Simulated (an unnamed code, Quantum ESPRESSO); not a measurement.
# Calculated records

## Mode couplings of LaS (Fm-3m) in a second program

The structure is cubic, space group Fm-3m (No. 225). The conventional cell has a = 5.806 Å, b = 5.806 Å, c = 5.806 Å, α = 90.00°, β = 90.00°, γ = 90.00°. Nearest to La lie 6 S at 2.90 Å. Nearest to S lie 6 La at 2.90 Å. Farther neighbours and most contacts between anions are not listed.

```
La S
1.0
     0.00000    2.90283    2.90283
     2.90283    0.00000    2.90283
     2.90283    2.90283    0.00000
La S
1 1
Direct
  0.00000 0.00000 0.00000
  0.50000 0.50000 0.50000
```

| Item | Value |
| --- | --- |
| method | DFT PBEsol, scalar-relativistic, plane waves, PAW (and 1 further level or step) |
| program | unnamed code and Quantum ESPRESSO 7.5 |
| settings of one run | cutoff 420 eV, 6×6×6 k-mesh, cold occupations, smearing width 0.2 eV, 8×8×8 scattering mesh, electron occupations off, 2×2×2 q-mesh |
| notes | This run has no spin polarisation although its electron count is odd. In the run quoted no mode is imaginary at the wavevectors of the 2×2×2 mesh; wavevectors off that mesh are interpolated. Only scattering by harmonic phonons counts; impurities, grain boundaries and thermal expansion are left out. |
| run | PBEsol, q 2×2×2, k 6×6×6, scattering 8×8×8 (cold smearing of 0.2 eV) |
| coupling constant λ | 0.397 |
| log mean phonon energy ħω_log | 16.0 meV |
| states at the Fermi level | 0.661 states/eV/spin/cell |
| resistivity at 300 K | 15.4 μΩ cm |
| Drude plasma energy | 5.49 eV |
| resistivity times mean free path | 12.8 × 10⁻¹⁶ Ω m² |
| Hall coefficient at 300 K | -28 × 10⁻¹¹ m³/C |
| change between its two finest scattering meshes | λ 17 %, resistivity at 300 K 2 % |
| time of that run | 15 s |
| coupling λ by Gaussian sums at 0.2 eV, Quantum ESPRESSO, GBRV, cutoff 612 eV, q 2×2×2, k 6×6×6 | 0.0575 |
| coupling λ by Gaussian sums at 0.2 eV, Quantum ESPRESSO, GBRV, cutoff 612 eV, q 2×2×2, k 10×10×10 | 0.513 |

On the last rung that gave a resistivity at the base settings (q 2×2×2, k 6×6×6, scattering 8×8×8), LaS (Fm-3m) has λ = 0.40 and a phonon-limited resistivity of 15.4 μΩ cm at 300 K. Under gradient-corrected functionals ph.x can misplace modes where the density is low; no frozen-phonon run checks these frequencies.

Measured cost of this study's runs, whether or not they are used above (PBEsol, LaS, 2 atoms), on shared hosts:

| program | run | k-mesh | cutoff | q-mesh | dense mesh | hardware | wall time |
| --- | --- | --- | --- | --- | --- | --- | --- |
| unnamed code | SCF | 6×6×6 | 420 eV | – | – | 4 threads of Arm Neoverse V2 | 0.37 s |
| unnamed code | cell relaxation | 10×10×10 | 420 eV | – | – | 4 threads of Arm Neoverse V2 | 2.7 s |
| unnamed code | DFPT phonons and electron-phonon coupling | 6×6×6 | 420 eV | 2×2×2 | 8×8×8 | 4 threads of Arm Neoverse V2 | 15 s |

Each time is that of one step. Some steps read the files of earlier runs, which need not all be listed here.

[Logs are printed without paths, hosts, clocks, repeated set-up lines and the standing remarks that a program may print on its own settings, such as how far it seeks lower states.]

[Hosts, paths, dates, database ids (printed as entryN), source tags and the programs' standing remarks are cut or masked in the printed files.]
